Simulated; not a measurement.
# The gap of BeTe (F-43m): a ladder of methods and an error budget, part 3 of 3

Wanted: the gap of BeTe (F-43m) by functionals, hybrids and G0W0, carried to the basis limit, with what remains uncertain.

Density functionals, hybrids, G0W0, plane waves, PAW. Known limits of the many-body steps: not at the basis limit; no spin-orbit coupling; coarse k mesh.

So far. Step 12 (G0W0, 6×6×6 mesh, 291 empty bands, screening to 200 eV …): Against the run with 6×6×6 mesh, 135 empty bands, screening to 120 eV, PAW set soft_1 files, the gap moves by +0.09 eV.

In doubt: masses and optical values from hybrid runs of this build are listed as unsure (steps 14, 17), which bears on the screening that GW takes from such a start.

## (13) G0W0@PBE, 4×4×4 mesh, 135 empty bands, screening to 120 eV, PAW set soft_1 files

Level of this step: G0W0 on PBE, plane waves, PAW; PAW set soft_1.

A second mesh at equal bands and cutoff isolates the sampling error. Bands and cutoff differ from the step before, so it is read against an earlier run that matches them.

Contents of input.yaml:

```yaml
crystal:
  lattice:
    - [0.0, 2.8314587876, 2.8314587876]
    - [2.8314587876, 0.0, 2.8314587876]
    - [2.8314587876, 2.8314587876, 0.0]
  atoms:
    - { symbol: Be, position: [0.0, 0.0, 0.0] }
    - { symbol: Te, position: [0.75, 0.75, 0.75] }
kpoints:
  mp_grid: { grid: [4, 4, 4] }
hamiltonian:
  xc: pbe
  pseudopotentials: { kind: paw, paw: { folder: soft_1 } }
scf:
  occupations: { method: fixed }
gw:
  n_empty_bands: 135
  ecut_chi: 120
  qp_bands: [v2, c2]
  qp_kpoints: band_edges
  screening: { model: contour_deformation }
```

Run with:

```sh
$ dft run input.yaml --threads 3 --pin off --max-ram 92160MiB --backend cuda --events-out ev --progress --plain --runs-dir out --devices 1 --max-vram 13GiB
```

Numbers of over 12 decimals in the logs are rounded to 6 here.

The log of the run:

```text
GPUs: using 1 of 1 available (devices: 1).
[...]
GPU FFT provider: cuFFT
GPU libraries: cuBLAS 13.8.2, cuFFT 12.4.0, cuSOLVER 12.3.4
Crystal: 2 atoms, lattice volume = 45.401 Å³
Basis set: ecut = 420 eV, 893 PW (Γ)
Bands: 13, of which v1, the nominal top of the filled ones, is band 9 counted from 1 (8 counted from 0)
Symmetry: 24 space group operations
[...]
k-points: 8 of 64 (time reversal used)
[...]
1    11     11.6878    -6.2653    -4.4619   -11.0462  0.7763    12.0081    12.0067  root
[...]
6     8      4.6131   -15.3826     2.0431   -12.4984  0.7648     3.7615     3.7721  root
     6     9      4.6131   -15.3826     2.0431   -12.4984  0.7648     3.7615     3.7721  root
     6    10      9.2132    -5.3922    -3.8485    -9.3065  0.8019     9.2789     9.2789  root
     6    11      9.8893    -6.2651    -3.8849   -10.2550  0.7935     9.9945     9.9943  root
[key lines of the parts left out:]
SCF converged after 6 iterations
Free energy (F): -7073.463755 eV
Fermi energy:    7.196253 eV
```

Run time: 12 s. Hardware: 1 × NVIDIA H100 80GB HBM3 (shared by 6 runs) with 3 threads of AMD EPYC 7R13 (Zen 3), shared host; peak memory 1 GiB; 13 s of CPU time.

Numbers from this step:

```yaml
bands_summed: 144
rpa_eps_infinity_on_this_mesh_eigenvalues: 9.026, 9.026, 9.026
plane_waves_in_the_screening_matrix: 137
g0w0_gap_on_the_mesh: 2.794 eV
k_of_the_valence_top: 0, 0, 0
k_of_the_conduction_bottom: 0, -0.5, -0.5
starting_gap_on_the_mesh: 2.017 eV
least_direct_g0w0_gap_on_the_computed_points: 4.656 eV
```

Against the run with 6×6×6 mesh, 135 empty bands, screening to 120 eV, PAW set soft_1 files, the gap moves by −0.03 eV.

## (14) G0W0@HSE06, 6×6×6 mesh, 135 empty bands, screening to 120 eV, PAW set soft_1 files

One-shot GW remembers its start. Another functional's orbitals and levels show by how much.

This step: G0W0 on HSE06, plane waves, PAW; PAW set soft_1.

Changes to input.yaml since step 13:

```diff
@@ -9,5 +9,5 @@
 kpoints:
-  mp_grid: { grid: [4, 4, 4] }
+  mp_grid: { grid: [6, 6, 6] }
 hamiltonian:
-  xc: pbe
+  xc: hse06
   pseudopotentials: { kind: paw, paw: { folder: soft_1 } }
```

The log of the run:

```text
GPUs: using 1 of 1 available (devices: 1).
[...]
GPU FFT provider: cuFFT
GPU libraries: cuBLAS 13.8.2, cuFFT 12.4.0, cuSOLVER 12.3.4
Crystal: 2 atoms, lattice volume = 45.401 Å³
Basis set: ecut = 420 eV, 893 PW (Γ)
Bands: 13, of which v1, the nominal top of the filled ones, is band 9 counted from 1 (8 counted from 0)
Symmetry: 24 space group operations
[...]
k-points: 16 of 216 (time reversal used)
[...]
1    10     11.0214    -6.9219    -3.9971   -11.0244  0.8086    11.1268    11.1267  root
     1    11     11.7722    -6.2644    -4.0894   -10.4715  0.8015    11.8900    11.8898  root
[...]
12     8      3.9143   -15.3363     1.7538   -13.1795  0.7886     3.5095     3.5113  root
    12     9      3.9143   -15.3363     1.7538   -13.1795  0.7886     3.5095     3.5113  root
    12    10      9.4243    -5.3744    -3.6044    -8.9807  0.8233     9.4263     9.4263  root
    12    11     10.1182    -6.2311    -3.6305    -9.8946  0.8158    10.1511    10.1511  root
[key lines of the parts left out:]
Free energy (F): -7078.271733 eV
Fermi energy:    6.723268 eV
```

The job ended after 39 s (1 × NVIDIA H100 80GB HBM3 (shared by 6 runs) with 3 threads; peak memory 1.3 GiB).

Numbers from this step:

```yaml
bands_summed: 144
rpa_eps_infinity_on_this_mesh_eigenvalues: 6.008, 6.008, 6.008
plane_waves_in_the_screening_matrix: 137
g0w0_gap_on_the_mesh: 3.113 eV
k_of_the_valence_top: 0, 0, 0
k_of_the_conduction_bottom: 0, -0.5, -0.5
starting_gap_on_the_mesh: 2.701 eV
least_direct_g0w0_gap_on_the_computed_points: 5.022 eV
```

Against the run with 6×6×6 mesh, 135 empty bands, screening to 120 eV, PAW set soft_1 files on PBE, the gap moves by +0.28 eV, while the start moved by +0.68 eV.

## (15) G0W0@PBE, 6×6×6 mesh, 135 empty bands, screening to 120 eV, plasmon pole, PAW set soft_1 files

A plasmon pole stands in for the full frequency dependence of the screening; this run shows what that costs in accuracy.

This step: G0W0 on PBE, plane waves, PAW; PAW set soft_1.

Changes to input.yaml since step 14:

```diff
@@ -11,3 +11,3 @@
 hamiltonian:
-  xc: hse06
+  xc: pbe
   pseudopotentials: { kind: paw, paw: { folder: soft_1 } }
@@ -20,2 +20,2 @@
   qp_kpoints: band_edges
-  screening: { model: contour_deformation }
+  screening: { model: godby_needs }
```

The log of the run:

```text
GPUs: using 1 of 1 available (devices: 1).
[...]
GPU FFT provider: cuFFT
GPU libraries: cuBLAS 13.8.2, cuFFT 12.4.0, cuSOLVER 12.3.4
Crystal: 2 atoms, lattice volume = 45.401 Å³
Basis set: ecut = 420 eV, 893 PW (Γ)
Bands: 13, of which v1, the nominal top of the filled ones, is band 9 counted from 1 (8 counted from 0)
Symmetry: 24 space group operations
[...]
k-points: 16 of 216 (time reversal used)
[...]
1    11     11.3488    -6.3976    -4.2832   -11.0336  0.7936    11.7025    11.7016  root
[...]
12     8      4.5989   -15.2930     1.9234   -12.5032  0.7830     3.7267     3.7325  root
    12     9      4.5989   -15.2930     1.9234   -12.5032  0.7830     3.7267     3.7325  root
    12    10      9.2029    -5.5033    -3.7178    -9.3204  0.8112     9.3022     9.3021  root
    12    11      9.8793    -6.3691    -3.7867   -10.2666  0.8050     9.9901     9.9900  root
[key lines of the parts left out:]
SCF converged after 6 iterations
Free energy (F): -7073.534513 eV
Fermi energy:    7.177692 eV
```

The job ended after 18 s (1 × NVIDIA H100 80GB HBM3 (shared by 6 runs) with 3 threads; peak memory 1.2 GiB; 24 s of CPU time).

This step gave:

* bands summed: 144
* plasmon-pole fit frequency: 23.38 eV
* RPA ε∞ on this mesh (eigenvalues): 7.335, 7.335, 7.335
* plane waves in the screening matrix: 137
* G0W0 gap on the mesh: 2.804 eV
* k of the valence top: 0, 0, 0
* k of the conduction bottom: 0, -0.5, -0.5
* starting gap on the mesh: 2.025 eV
* least direct G0W0 gap on the computed points: 4.653 eV

Against the run with 6×6×6 mesh, 135 empty bands, screening to 120 eV, PAW set soft_1 files, the gap moves by −0.02 eV.

## (16) G0W0@PBE, 6×6×6 mesh, 135 empty bands, screening to 120 eV, hard PAW files

Other atomic data (hard PAW) test the pseudisation: the cutoff goes from 420 to 960 eV and the valence electrons from 18 to 20, which opens shells that were frozen.

This step: G0W0 on PBE, plane waves, PAW.

input.yaml, the sections that differ from step 15:

```yaml
hamiltonian:
  xc: pbe
  pseudopotentials: { kind: paw, source: dft }
gw:
  n_empty_bands: 135
  ecut_chi: 120
  qp_bands: [v2, c2]
  qp_kpoints: band_edges
  screening: { model: contour_deformation }
# crystal, kpoints, scf: as in step 15
```

The log of the run:

```text
GPUs: using 1 of 1 available (devices: 1).
[...]
GPU FFT provider: cuFFT
GPU libraries: cuBLAS 13.8.2, cuFFT 12.4.0, cuSOLVER 12.3.4
Crystal: 2 atoms, lattice volume = 45.401 Å³
Basis set: ecut = 960 eV, 3119 PW (Γ)
Bands: 14, of which v1, the nominal top of the filled ones, is band 10 counted from 1 (9 counted from 0)
Symmetry: 24 space group operations
[...]
k-points: 16 of 216 (time reversal used)
[...]
1    12     12.0115    -6.3920    -4.3249   -11.0265  0.7789    12.3224    12.3212  root
[...]
12     9      5.2608   -15.2858     1.9231   -12.4973  0.7647     4.3839     4.3955  root
    12    10      5.2608   -15.2858     1.9231   -12.4973  0.7647     4.3839     4.3955  root
    12    11      9.8651    -5.4977    -3.7411    -9.3117  0.8036     9.9380     9.9380  root
    12    12     10.5422    -6.3614    -3.7892   -10.2542  0.7951    10.6460    10.6458  root
[key lines of the parts left out:]
SCF converged after 6 iterations
Free energy (F): -7385.057746 eV
Fermi energy:    7.840037 eV
```

It took 19 s on 1 × NVIDIA H100 80GB HBM3 (shared by 6 runs) with 3 threads; peak memory 1.3 GiB.

This step gave:

```
bands summed                                 : 145
RPA ε∞ on this mesh (eigenvalues)            : 7.344, 7.344, 7.344
plane waves in the screening matrix          : 137
G0W0 gap on the mesh                         : 2.837 eV
k of the valence top                         : 0, 0, 0
k of the conduction bottom                   : 0, -0.5, -0.5
starting gap on the mesh                     : 2.025 eV
least direct G0W0 gap on the computed points : 4.679 eV
```

Against the run with 6×6×6 mesh, 135 empty bands, screening to 120 eV, PAW set soft_1 files, the gap moves by +0.008 eV.

## (17) G0W0@PBE0, 6×6×6 mesh, 135 empty bands, screening to 120 eV, PAW set soft_1 files

This step: G0W0 on PBE0, plane waves, PAW; PAW set soft_1.

Changes to input.yaml since step 16:

```diff
@@ -11,4 +11,4 @@
 hamiltonian:
-  xc: pbe
-  pseudopotentials: { kind: paw, source: dft }
+  xc: pbe0
+  pseudopotentials: { kind: paw, paw: { folder: soft_1 } }
 scf:
```

The log of the run:

```text
GPUs: using 1 of 1 available (devices: 1).
[...]
GPU FFT provider: cuFFT
GPU libraries: cuBLAS 13.8.2, cuFFT 12.4.0, cuSOLVER 12.3.4
Crystal: 2 atoms, lattice volume = 45.401 Å³
Basis set: ecut = 420 eV, 893 PW (Γ)
Bands: 13, of which v1, the nominal top of the filled ones, is band 9 counted from 1 (8 counted from 0)
Symmetry: 24 space group operations
[...]
k-points: 16 of 216 (time reversal used)
[...]
1    10     11.3603    -6.9159    -3.8952   -10.6843  0.8201    11.2336    11.2335  root
     1    11     12.1299    -6.2507    -3.9770   -10.1031  0.8136    12.0054    12.0052  root
[...]
12     8      3.5384   -15.3357     1.6464   -13.5476  0.8024     3.3967     3.3969  root
    12     9      3.5384   -15.3357     1.6464   -13.5476  0.8024     3.3967     3.3969  root
    12    10      9.7493    -5.3659    -3.5164    -8.6481  0.8338     9.5155     9.5150  root
    12    11     10.4600    -6.2140    -3.5379    -9.5378  0.8268    10.2463    10.2459  root
[key lines of the parts left out:]
Free energy (F): -7077.473747 eV
Fermi energy:    6.395841 eV
```

It took 43 s on 1 × NVIDIA H100 80GB HBM3 (shared by 6 runs) with 3 threads; peak memory 1.3 GiB; 41 s of CPU time.

Numbers from this step:

| Quantity | Value |
| --- | --- |
| bands summed | 144 |
| RPA ε∞ on this mesh (eigenvalues) | 5.458, 5.458, 5.458 |
| plane waves in the screening matrix | 137 |
| G0W0 gap on the mesh | 3.278 eV |
| k of the valence top | 0, 0, 0 |
| k of the conduction bottom | 0, -0.5, -0.5 |
| starting gap on the mesh | 3.353 eV |
| least direct G0W0 gap on the computed points | 5.208 eV |

Against the run with 6×6×6 mesh, 135 empty bands, screening to 120 eV, PAW set soft_1 files on HSE06, the gap moves by +0.17 eV, while the start moved by +0.65 eV.

## (18) The ladder

Times are wall times on 1 × NVIDIA H100 80GB HBM3 (shared by 6 runs) with 3 threads of AMD EPYC 7R13 (Zen 3), shared host, good to a factor of about two. G0W0 rows are gaps on the mesh, lowered by the amount that the mesh misses the start's edges, a rough step that assumes the same correction there.

```csv
level,gap (eV),least direct gap (eV),time
PBE,2.03,3.64,6.4 s
LDA,1.92,3.57,10 s
PBE+SOC,1.74,3.31,11 s
r2SCAN,2.39,4.04,7.9 s
HSE06,2.72,4.49,17 s
PBE0,3.39,5.19,17 s
DDH-PBE0,2.75,4.46,25 s
G0W0@PBE (47 empty bands),2.60,-,14 s
G0W0@PBE (135 empty bands),2.83,-,16 s
G0W0@PBE (291 empty bands),2.91,-,35 s
"G0W0@PBE (135 empty bands, 4×4×4)",2.79,-,12 s
G0W0@HSE06 (135 empty bands),3.11,-,39 s
"G0W0@PBE (135 empty bands, plasmon pole)",2.80,-,18 s
"G0W0@PBE (135 empty bands, hard PAW)",2.84,-,19 s
G0W0@PBE0 (135 empty bands),3.28,-,43 s
```

## (19) Adding up the best estimate

```csv
term,eV,running total (eV)
"G0W0 on the mesh, top rung",2.914,2.914
"to the limit, by a line in one over the bands through the two top rungs",+0.079,2.992
"spin-orbit change, from PBE",−0.290,2.702
```

Changes that are not added in, each against a run with equal bands and cutoff:

```csv
change,eV
the coarser 4×4×4 mesh (change of the correction alone),−0.03
start HSE06,+0.28
plasmon pole in place of full frequency,−0.02
hard PAW files,+0.01
start PBE0,+0.45
```

## (20) What came out

```
PBE gap                                        : 2.03 eV, indirect
HSE06                                          : 2.72 eV
PBE0                                           : 3.39 eV
DDH-PBE0                                       : 2.75 eV
G0W0, top rung on the mesh                     : 2.91 eV
best estimate, G0W0@PBE with spin-orbit change : 2.70 eV
GW settings of the top rung                    : 6×6×6 mesh, 291 empty bands, screening to 200 eV, PAW set soft_1 files
known limits                                   : one-shot GW, static lattice
```

In words: The best estimate for G0W0@PBE is 2.70 eV, indirect by PBE+SOC, against 1.74 eV at the start (both with spin-orbit coupling). The pair of rungs below gives a limit −0.02 eV away. Of the changes left open the largest, +0.45 eV, comes from starting at PBE0. Among the functionals DDH-PBE0 comes nearest: −0.24 eV from the estimate without its spin-orbit term (2.99 eV). HSE06 is about as near. That ranking leans on the start chosen for G0W0. The RPA ε∞ on the GW mesh averages 7.3 against 7.4 from perturbation theory, which takes a denser mesh of its own and holds the xc response as well. All runs took 5.2 min, 63 % of it in G0W0. Against experiment, by the best estimate: the gap of 2.70 eV lies +0.002 eV from the measured 2.7 eV (indirect, quoted 1997); the gap of 2.70 eV lies −0.10 eV from the measured 2.8 eV (indirect, quoted 1997). The calculation has static nuclei and no excitons; a measured gap holds zero-point and thermal motion, which mostly lowers it.

[Paths, hosts, dates, memory and timing lines, banners, echoed tables and standing remarks are left out of the program output.]

[Logs are printed without paths, hosts, clocks, repeated set-up lines and the standing remarks that a program may print on its own settings, such as how far it seeks lower states.]

[Runs of the session that timed out or met a known fault of the program may be left out.]

[Cells called generated may have been cut or substituted from an entry of the Crystallography Open Database or the Materials Project.]

[Hosts, paths, dates, database ids (printed as entryN), source tags and the programs' standing remarks are cut or masked in the printed files.]
